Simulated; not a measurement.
## Simulated XPS, UPS and emission spectra of PtTe2

Wanted: projected DOS of PtTe2, weighted into photoemission and X-ray emission spectra, at several levels of theory.

What experiments report for this system:
- Band energy, type-II Dirac point, binding energy below Fermi level: 0.8 eV (ARPES (earlier work); rounded literature ARPES value quoted in the introduction). Quoted in “Topological Type-II Dirac Fermions Approaching the Fermi Level in a Transition Metal Dichalcogenide NiTe2”, 2018, arxiv:1808.07610.
- Band energy, new 3D Dirac-like dispersion, seen near kz of D, relative to Fermi level: -1.4 eV (ARPES; flux-grown single crystal; Dirac-like feature marked by arrow in ARPES map; energy belongs to a kz near the bulk Dirac point D). “New three-dimensional dispersion in the type-II Dirac semimetals PtTe2 and PdTe2 revealed through Angle Resolved Photoemission Spectroscopy”, 2024, arxiv:2312.15371.
- Band energy, type-II Dirac point, depth below the Fermi level: 0.8 eV (observed value quoted from earlier work; Rounded literature value quoted in passing; depth is relative to the Fermi level, so it depends on the doping of the cited sample.). Quoted in “Defect-induced helicity dependent terahertz emission in Dirac semimetal PtTe2 thin films”, 2024, pmc:10960839.

Calculated with an electronic-structure code; DFT, PBE, plane-wave PAW, default files, scalar-relativistic, in the first sound run; inputs show where later runs differ.

Report form: the programs' logs are mostly left out.

The database entry behind the starting cell differs from later determinations by our own check (about 0.4 % short, ideal inner coordinate), so it need not match the best structure at ambient conditions.

## (1) The starting structure

It takes space group P-3m1 (No. 164, trigonal). Conventional cell: a = 4.010 Å, b = 4.010 Å, c = 5.201 Å, α = 90.00°, β = 90.00°, γ = 120.00°. Nearest to Pt lie 6 Te at 2.66 Å. Nearest to Te lie 3 Pt at 2.66 Å. Farther neighbours and most contacts between anions are not listed.

As a file:

```cif
data_structure
_symmetry_space_group_name_H-M 'P-3m1'
_symmetry_Int_Tables_number 164
_cell_length_a 4.0100
_cell_length_b 4.0100
_cell_length_c 5.2010
_cell_angle_alpha 90.000
_cell_angle_beta 90.000
_cell_angle_gamma 120.000
_cell_volume 72.43
loop_
_atom_site_label
_atom_site_type_symbol
_atom_site_symmetry_multiplicity
_atom_site_Wyckoff_symbol
_atom_site_fract_x
_atom_site_fract_y
_atom_site_fract_z
_atom_site_occupancy
Pt1 Pt 1 a 0.00000 0.00000 0.00000 1
Te1 Te 2 d 0.66667 0.33333 0.75000 1
```

## (2) Self-consistent run, DOS and bands

First the ground state, then the DOS by atom and shell, which the cross sections turn into spectra. The DOS is taken on a denser mesh than the density.

input.yaml reads:

```yaml
crystal:
  lattice:
    - [4.01, 0.0, 0.0]
    - [-2.005, 3.4727618692, 0.0]
    - [0.0, 0.0, 5.201]
  atoms:
    - { symbol: Pt, position: [0.0, 0.0, 0.0] }
    - { symbol: Te, position: [0.6666666667, 0.3333333333, 0.75] }
    - { symbol: Te, position: [0.3333333333, 0.6666666667, 0.25] }
kpoints:
  mp_grid: { grid: [6, 6, 6] }
  band_path:
    path:
      - [[0.0, 0.0, 0.0], [0.5, 0.0, 0.0], [0.333333, 0.333333, 0.0], [0.0, 0.0, 0.0], [0.0, 0.0, 0.5], [0.5, 0.0, 0.5], [0.333333, 0.333333, 0.5], [0.0, 0.0, 0.5]]
      - [[0.5, 0.0, 0.5], [0.5, 0.0, 0.0]]
      - [[0.333333, 0.333333, 0.5], [0.333333, 0.333333, 0.0]]
    npoints: 10
scf:
  occupations: { method: fermi_dirac, width: 0.02 }
  n_extra_bands: 10
hamiltonian:
  xc: pbe
  pseudopotentials: { kind: paw }
output:
  forces: true
  stress: true
  dos:
    projected: true
    de: 0.05
    e_range: [-30, 12]
    nscf_kmesh: { grid: [12, 12, 10] }
  fatbands: true
  write_density: true
  write_potential: true
  elf: true
  volumetric_format: npy
```

On the command line:

```console
dft run input.yaml --threads 2 --pin off --max-ram 4096MiB --backend cpu --events-out ev --progress --plain --runs-dir out
```

Elapsed: 11 s, on 2 threads of Arm Neoverse V2, shared host; peak memory 0.47 GiB; 22 s of CPU time.

Numbers from this step:

* free energy: -26483.9519 eV
* energy at zero smearing: -26483.9506 eV
* smearing term TS: 0.002427 eV
* Fermi energy: 14.08 eV
* symmetry operations: 12
* pressure: 8.699 GPa
* zero of energy: Fermi level
* share of occupied states in no projected shell: 0.0121 of the occupied states in the window
* DOS at the Fermi level: 1.059 states/eV/cell

The electronic bands at the labelled points (eV, zero at the Fermi level; # counts the bands kept):

| point | #8 | #9 | #10 | #11 | #12 | #13 | #14 | #15 |
| --- | --- | --- | --- | --- | --- | --- | --- | --- |
| Γ | -2.81 | -0.63 | -0.63 | 1.12 | 1.12 | 1.31 | 2.66 | 4.35 |
| halfway | -3.57 | -2.43 | -1.97 | -1.04 | 1.33 | 1.97 | 3.58 | 5.69 |
| M | -3.75 | -3.63 | -3.54 | -2.98 | 0.19 | 2.57 | 3.65 | 5.28 |
| halfway | -3.80 | -3.09 | -2.94 | -1.86 | -0.04 | 1.10 | 3.23 | 5.09 |
| K | -3.96 | -2.24 | -2.08 | -2.08 | -0.20 | -0.20 | 2.79 | 6.40 |
| halfway | -3.72 | -2.68 | -2.57 | -0.15 | 0.65 | 1.55 | 3.74 | 5.18 |
| Γ | -2.81 | -0.63 | -0.63 | 1.12 | 1.12 | 1.31 | 2.66 | 4.35 |
| halfway | -2.71 | -0.96 | -0.96 | 0.04 | 1.66 | 1.66 | 3.12 | 5.17 |
| A | -2.36 | -1.42 | -1.22 | -1.22 | 2.23 | 2.23 | 4.00 | 4.95 |
| halfway | -3.41 | -1.67 | -1.46 | -1.01 | 0.72 | 0.81 | 3.36 | 5.11 |
| L | -3.72 | -3.44 | -2.75 | -0.85 | 0.58 | 1.36 | 4.24 | 4.24 |
| halfway | -3.79 | -3.74 | -2.76 | -2.16 | 1.63 | 2.17 | 4.64 | 5.22 |
| H | -4.16 | -3.80 | -2.89 | -2.89 | 2.40 | 2.40 | 5.80 | 6.72 |
| halfway | -3.55 | -1.99 | -1.80 | -1.33 | 0.30 | 1.56 | 4.43 | 5.02 |
| A | -2.36 | -1.42 | -1.22 | -1.22 | 2.23 | 2.23 | 4.00 | 4.95 |
| jump to L | -3.72 | -3.44 | -2.75 | -0.85 | 0.58 | 1.36 | 4.24 | 4.24 |
| halfway | -3.73 | -3.52 | -3.21 | -1.88 | 1.28 | 1.46 | 3.18 | 4.15 |
| M | -3.75 | -3.63 | -3.54 | -2.98 | 0.19 | 2.57 | 3.65 | 5.28 |
| jump to H | -4.16 | -3.80 | -2.89 | -2.89 | 2.40 | 2.40 | 5.80 | 6.72 |
| halfway | -3.96 | -3.15 | -2.59 | -2.59 | 1.04 | 1.04 | 4.22 | 6.59 |
| K | -3.96 | -2.24 | -2.08 | -2.08 | -0.20 | -0.20 | 2.79 | 6.40 |

Of the projections kept (Pt s, Pt d, Te s, Te p, not projected), the largest for each band there; the rest of the weight can lie on other orbitals:

| point | #8 | #9 | #10 | #11 | #12 | #13 | #14 | #15 |
| --- | --- | --- | --- | --- | --- | --- | --- | --- |
| Γ | Pt d 0.68 | Te p 0.95 | Te p 0.95 | Te p 0.70 | Te p 0.70 | Te p 0.92 | not projected 0.91 | Pt s 0.53 |
| M | Pt d 0.94 | Te p 0.97 | Te p 0.95 | Pt d 0.53 | Te p 0.52 | Te p 0.78 | not projected 0.35 | not projected 1.00 |
| K | Pt d 0.98 | Te p 0.95 | Te p 0.64 | Te p 0.64 | Te p 0.49 | Te p 0.49 | Pt s 0.46 | not projected 0.83 |
| Γ | Pt d 0.68 | Te p 0.95 | Te p 0.95 | Te p 0.70 | Te p 0.70 | Te p 0.92 | not projected 0.91 | Pt s 0.53 |
| A | Te p 0.88 | Te p 0.38 | Te p 0.98 | Te p 0.98 | Te p 0.74 | Te p 0.74 | not projected 1.00 | not projected 0.99 |
| L | Pt d 0.98 | Pt d 0.77 | Te p 0.95 | Te p 0.90 | Te p 0.70 | Te p 0.48 | not projected 0.95 | Te p 0.47 |

The DOS has structure finer than the step of the table below, so its rows give means over 1 eV, whole bins alone (the curve runs from -15.8 to 7.38 eV). Peaks (eV: height): total -11.9: 4.85, -5.5: 5.03, -4.3: 8.11, -3.7: 7.51; Pt 5d -5.5: 2.64, -4.3: 5.96, -3.7: 6.43; Te 5p -5.9: 1.81, -5.5: 2.01, -4.3: 1.72, -1.8: 1.83; Te 5s -11.9: 4.08; Pt 6s -6.9: 0.421, -5.4: 0.200, -3.7: 0.291, 3.6: 0.721.

* holds the states left over by the projection beside any projected weight of its own. Table of DOS by E, zero at the Fermi level; means over each step; values in states/eV/cell:

| E (eV) | total | Pt 5d | Te 5p | Te 5s | Pt 6s | Pt 6p* | Te 4d |
| --- | --- | --- | --- | --- | --- | --- | --- |
| -15 | 0 | 0 | 0 | 0 | 0 | 0 | 0 |
| -14 | 0.371 | 0.00314 | 0.0225 | 0.242 | 0.103 | 3.0e-4 | 2.3e-5 |
| -13 | 0.916 | 0.0227 | 0.0746 | 0.680 | 0.135 | 0.00201 | 1.3e-4 |
| -12 | 2.37 | 0.217 | 0.103 | 2.00 | 0.0481 | 0.00731 | 2.5e-4 |
| -11 | 0.339 | 0.0300 | 0.00841 | 0.297 | 0.00120 | 0.00168 | 3.1e-5 |
| -10 | 0 | 0 | 0 | 0 | 0 | 0 | 0 |
| -9 | 0 | 0 | 0 | 0 | 0 | 0 | 0 |
| -8 | 0.00472 | 8.9e-4 | 0.00291 | 9.8e-5 | 8.0e-4 | 2.1e-5 | 2.3e-6 |
| -7 | 1.45 | 0.357 | 0.842 | 0.0494 | 0.193 | 0.00982 | 7.5e-4 |
| -6 | 3.45 | 1.71 | 1.55 | 0.0740 | 0.0855 | 0.0250 | 0.00207 |
| -5 | 2.68 | 1.47 | 0.967 | 0.123 | 0.0919 | 0.0300 | 0.00158 |
| -4 | 4.13 | 3.16 | 0.730 | 0.0975 | 0.0979 | 0.0433 | 0.00180 |
| -3 | 2.68 | 1.20 | 1.29 | 0.0779 | 0.0635 | 0.0539 | 7.3e-4 |
| -2 | 2.10 | 0.565 | 1.39 | 0.0638 | 0.0178 | 0.0647 | 4.4e-4 |
| -1 | 1.17 | 0.154 | 0.925 | 0.0307 | 0.00926 | 0.0500 | 2.3e-4 |
| 0 | 1.05 | 0.257 | 0.672 | 0.0622 | 0.0142 | 0.0434 | 3.3e-4 |
| 1 | 1.88 | 0.418 | 1.27 | 0.0613 | 0.0286 | 0.0985 | 5.7e-4 |
| 2 | 1.41 | 0.269 | 1.04 | 0.0213 | 0.0153 | 0.0646 | 2.6e-4 |
| 3 | 0.422 | 0.0123 | 0.115 | 0.0108 | 0.135 | 0.149 | 1.7e-4 |
| 4 | 1.52 | 0.0379 | 0.392 | 0.0294 | 0.397 | 0.659 | 4.3e-4 |
| 5 | 1.69 | 0.0185 | 0.164 | 0.0267 | 0.193 | 1.28 | 1.7e-4 |
| 6 | 1.57 | 0.0105 | 0.0506 | 0.0101 | 0.0523 | 1.44 | 4.1e-5 |

Sums over each group's atoms; a table of it gives point samples, which can step over narrow peaks. Table of DOS of the group by E, zero at the Fermi level; values in states/eV:

| E (eV) | Pt1: Pt 5d | Te2: Te 5p | Te2: Te 5s | Pt1: Pt 6s | Te2: Te 4d |
| --- | --- | --- | --- | --- | --- |
| -14 | 0.00265 | 0.0177 | 0.247 | 0.114 | 1.7e-5 |
| -12 | 0.355 | 0.137 | 3.02 | 0.0589 | 3.6e-4 |
| -10 | 0 | 0 | 0 | 0 | 0 |
| -8 | 0 | 0 | 0 | 0 | 0 |
| -6 | 2.08 | 1.69 | 0.0652 | 0.0686 | 0.00254 |
| -4 | 1.15 | 0.297 | 0.0249 | 0.0143 | 5.5e-4 |
| -2 | 0.591 | 1.43 | 0.0699 | 0.0184 | 4.5e-4 |
| 0 | 0.285 | 0.653 | 0.0712 | 0.0125 | 3.6e-4 |
| 2 | 0.318 | 1.24 | 0.0208 | 0.0122 | 2.7e-4 |
| 4 | 0.0302 | 0.382 | 0.0305 | 0.382 | 4.0e-4 |
| 6 | 0.0107 | 0.0527 | 0.0114 | 0.0589 | 4.4e-5 |

This run's widths, added to any smearing of the DOS itself: Gaussian 0.1 eV, Lorentzian 0.2 eV. Intensity against binding energy, zero at the Fermi level; values in % of the maximum within 13 eV:

| binding energy (eV) | 21.2 eV | 150 eV | 1486.7 eV | 8047.8 eV |
| --- | --- | --- | --- | --- |
| -1 | 0.535 | 0.630 | 0.507 | 0.574 |
| 0 | 4.60 | 5.76 | 4.25 | 5.07 |
| 1 | 13.1 | 16.6 | 11.2 | 13.9 |
| 2 | 27.0 | 31.8 | 24.7 | 28.3 |
| 3 | 40.5 | 44.0 | 38.7 | 41.5 |
| 4 | 52.3 | 51.0 | 52.3 | 51.6 |
| 5 | 34.7 | 37.3 | 34.5 | 36.2 |
| 6 | 56.4 | 59.5 | 54.3 | 56.9 |
| 7 | 16.2 | 20.6 | 15.4 | 19.2 |
| 8 | 1.28 | 1.62 | 1.30 | 1.53 |
| 9 | 0.563 | 0.927 | 0.675 | 0.863 |
| 10 | 0.341 | 1.10 | 0.641 | 1.00 |
| 11 | 0.491 | 8.58 | 3.70 | 7.59 |
| 12 | - | 64.4 | 28.1 | 57.1 |
| 13 | - | 19.2 | 7.76 | 17.2 |
| 14 | - | 7.62 | 3.06 | 7.08 |
| 15 | - | 0.650 | 0.309 | 0.593 |

Maxima picked by a test of local sharpness, so broad peaks and shoulders can be missing; peaks within 0.45 eV of a curve's cut are left out. Valence peaks, by row:

| photon energy (eV) | binding energy (eV) | height (% of the maximum within 13 eV) | main shell | its share (%) |
| --- | --- | --- | --- | --- |
| 21.2 | 5.85 | 63.66 | Pt 5d | 77.25 |
| 21.2 | 5.6 | 64.22 | Pt 5d | 77.5 |
| 21.2 | 4.35 | 100 | Pt 5d | 88.67 |
| 21.2 | 3.75 | 86.21 | Pt 5d | 93.97 |
| 21.2 | 2.85 | 41.41 | Pt 5d | 68.7 |
| 21.2 | 1.9 | 27.58 | Pt 5d | 50.37 |
| 150 | 11.9 | 68.99 | Te 5s | 88.4 |
| 150 | 5.85 | 66.37 | Pt 5d | 67.02 |
| 150 | 5.55 | 68.16 | Pt 5d | 65.5 |
| 150 | 4.35 | 100 | Pt 5d | 80.21 |
| 150 | 3.75 | 82.81 | Pt 5d | 88.5 |
| 150 | 2.85 | 45.15 | Pt 5d | 57.01 |
| 150 | 1.85 | 33.12 | Te 5p | 56.59 |
| 1487 | 11.9 | 30.22 | Te 5s | 73.63 |
| 1487 | 5.85 | 61.61 | Pt 5d | 80.77 |
| 1487 | 5.6 | 62.62 | Pt 5d | 80.43 |
| 1487 | 4.35 | 100 | Pt 5d | 89.73 |
| 1487 | 3.75 | 86.95 | Pt 5d | 94.27 |
| 1487 | 2.85 | 39.25 | Pt 5d | 73.35 |
| 1487 | 1.9 | 25.04 | Pt 5d | 56.15 |
| 8048 | 11.9 | 61.19 | Te 5s | 86.72 |
| 8048 | 5.85 | 63.88 | Pt 5d | 72.96 |
| 8048 | 5.55 | 65.65 | Pt 5d | 71.25 |
| 8048 | 4.35 | 100 | Pt 5d | 84.03 |
| 8048 | 3.75 | 84.95 | Pt 5d | 90.37 |
| 8048 | 2.85 | 42.22 | Pt 5d | 63.86 |
| 8048 | 1.9 | 29.09 | Te 5p | 47.85 |

Shapes are the site's partial DOS without matrix elements, which overweights lines from ligand s bands. The intensity, Pt L-beta5 by emission energy less the core level's binding energy, zero at the Fermi level; read off at these points:

| emission energy less the core level's binding energy (eV) | intensity, Pt L-beta5 (% of the unpolarised maximum) |
| --- | --- |
| -15.0 | 8.86 |
| -14.0 | 11.1 |
| -13.0 | 14.0 |
| -12.0 | 17.2 |
| -11.0 | 20.9 |
| -10.0 | 26.1 |
| -9.0 | 34.4 |
| -8.0 | 47.3 |
| -7.0 | 64.9 |
| -6.0 | 83.8 |
| -5.0 | 97.2 |
| -4.3 | 100.0 |
| -4.0 | 99.0 |
| -3.0 | 87.8 |
| -2.0 | 69.5 |
| -1.0 | 51.5 |
| 0.0 | 37.1 |
| 1.0 | 26.8 |

Valence density in the ac plane at fractional y = 0.000, with atoms of Pt within 0.2 Å of it. It is the smooth field of the valence electrons, not physical close to the nuclei.

Ten steps, logarithmic in the rise over the least value, from '_' (0 e/Å³) to '@' (12 e/Å³), each cell a mean:
```
@@@@##++--::....::::--++%%@@
%%%%**==::::::::::::--==##%%
**++==--::::::::::::::--==++
----::::::::::::::::::::----
........::::::::::::::......
..........::::::::::........
________....::::......______
________............________
__________..........________
__________..........________
________......::......______
______....::::::::......____
........::::::::::::........
::::::::::::::::::::::::::::
++++----::::::::::::::--==++
%%##++--::::::::::::--==**##
@@@@##++--::::..::::--++%%@@
@@@@##++--::....::::==**%%@@
```
Columns run along a (4.0 Å), rows up along c (5.2 Å). Atoms in or near the plane, at fractional coordinates: Pt at (0.00, 0.00).

ELF in the ac plane at fractional y = 0.000, with atoms of Pt within 0.2 Å of it. It is the smooth field of the valence electrons, not physical close to the nuclei.

Values, 18 rows by 14 columns, each cell a mean:
```
0.68 0.66 0.55 0.37 0.29 0.30 0.26 0.24 0.27 0.30 0.30 0.42 0.61 0.67
0.66 0.60 0.44 0.32 0.34 0.38 0.36 0.35 0.37 0.37 0.31 0.34 0.51 0.62
0.51 0.44 0.32 0.32 0.42 0.48 0.46 0.44 0.47 0.47 0.38 0.31 0.36 0.46
0.36 0.33 0.30 0.35 0.47 0.51 0.48 0.47 0.50 0.51 0.43 0.33 0.30 0.34
0.27 0.27 0.28 0.35 0.47 0.52 0.51 0.51 0.52 0.52 0.43 0.32 0.27 0.27
0.19 0.19 0.21 0.29 0.44 0.51 0.54 0.54 0.53 0.50 0.38 0.26 0.19 0.19
0.08 0.08 0.11 0.18 0.32 0.43 0.50 0.51 0.48 0.40 0.26 0.16 0.09 0.08
0.03 0.03 0.06 0.10 0.19 0.28 0.36 0.37 0.33 0.26 0.15 0.09 0.04 0.03
0.01 0.02 0.03 0.06 0.12 0.18 0.23 0.24 0.21 0.16 0.09 0.05 0.02 0.02
0.02 0.02 0.04 0.08 0.15 0.22 0.28 0.30 0.26 0.20 0.12 0.07 0.03 0.02
0.06 0.07 0.09 0.16 0.29 0.39 0.47 0.49 0.45 0.37 0.23 0.14 0.08 0.06
0.14 0.14 0.17 0.25 0.40 0.49 0.54 0.54 0.53 0.48 0.34 0.22 0.15 0.14
0.26 0.25 0.26 0.33 0.47 0.52 0.52 0.51 0.52 0.51 0.42 0.31 0.25 0.25
0.32 0.30 0.30 0.36 0.48 0.52 0.49 0.48 0.50 0.52 0.43 0.34 0.29 0.31
0.46 0.40 0.31 0.33 0.44 0.49 0.47 0.45 0.48 0.48 0.39 0.31 0.33 0.42
0.62 0.55 0.38 0.31 0.37 0.42 0.41 0.40 0.42 0.41 0.33 0.31 0.45 0.57
0.68 0.65 0.52 0.36 0.30 0.31 0.28 0.27 0.30 0.31 0.30 0.40 0.59 0.66
0.67 0.68 0.59 0.40 0.29 0.27 0.22 0.20 0.24 0.28 0.31 0.45 0.65 0.68
```
Columns run along a (4.0 Å), rows up along c (5.2 Å). Atoms in or near the plane, at fractional coordinates: Pt at (0.00, 0.00).

Electrostatic potential energy in the ac plane at fractional y = 0.000, with atoms of Pt within 0.2 Å of it. With pseudopotentials it is smooth inside the atoms' cores, unlike the true potential.

Ten even steps from '0' (-61 eV) to '9' (18 eV), each cell a mean:
```
00369999998610
12589999998731
56899998999876
88999988899998
99999988899999
99999988999999
99999999999999
99999999999999
99999999999999
99999999999999
99999999999999
99999999999999
99999988899999
99999988899999
67899988999987
23689999999853
00379999998620
00269999998510
```
Columns run along a (4.0 Å; values clipped at the 3rd and 97th percentile), rows up along c (5.2 Å). Atoms in or near the plane, at fractional coordinates: Pt at (0.00, 0.00).

The spectra weight each projected shell by its atomic cross section (Dirac–Hartree–Slater) and angular factor, for linear light with the analyser at 54.7° from the polarisation. Broadening, on top of any smearing of the DOS itself: a Gaussian of 0.1 eV and a Lorentzian of 0.2 eV plus 0 times the binding energy (full widths), Fermi edge at 77 K. Curves are cut 10 eV under the photon energy, above any shell that the free atom's threshold puts out of reach, or at the lower edge of the window: 11.2 eV at 21.2 eV, 15.8 eV at 150 eV, 15.8 eV at 1486.7 eV and 15.8 eV at 8047.8 eV. A star in tables and legends marks shells that hold the states left over by the projection (1.2 % of the filled ones), a stand-in for orbitals that the files don't project on. Dipole terms alone, which is rough above 3 keV; no background, satellites or final-state effects.

How the area divides among the shells (%):

| shell | 21.2 eV | 150 eV | 1486.7 eV | 8047.8 eV |
| --- | --- | --- | --- | --- |
| Pt 6s | 0.1 | 1.2 | 0.8 | 2.1 |
| Pt 5d | 73.9 | 49.1 | 69.9 | 54.8 |
| Te 5s | 0.0 | 24.1 | 11.2 | 22.3 |
| Te 5p | 25.8 | 25.4 | 17.9 | 20.6 |

Cross sections used, in Mb an electron:

| shell | 21.2 eV | 150 eV | 1486.7 eV | 8047.8 eV |
| --- | --- | --- | --- | --- |
| Pt 6s | 0.067 | 0.0059 | 2.6e-4 | 1.4e-5 |
| Pt 5d | 3.6 | 0.023 | 0.0022 | 3.4e-5 |
| Te 5s | 0.034 | 0.027 | 8.4e-4 | 3.3e-5 |
| Te 5p | 1.4 | 0.013 | 6.2e-4 | 1.4e-5 |

At the Fermi level the DOS is 1.06 states/eV a cell, and on the broadened curves Te 5p holds 61 % of the total there.

(Part 1 of 3 ends here.)

[Logs are printed without paths, hosts, clocks, repeated set-up lines and the standing remarks that a program may print on its own settings, such as how far it seeks lower states.]

[Hosts, paths, dates, database ids (printed as entryN), source tags and the programs' standing remarks are cut or masked in the printed files.]

[Maps of the electrostatic potential energy from the program leave out the sawtooth potential of an applied field or a dipole correction, so their vacuum need not be flat; work functions include it.]

[Peak lists hold at most the 14 tallest peaks of each spectrum; further lines can be left out.]
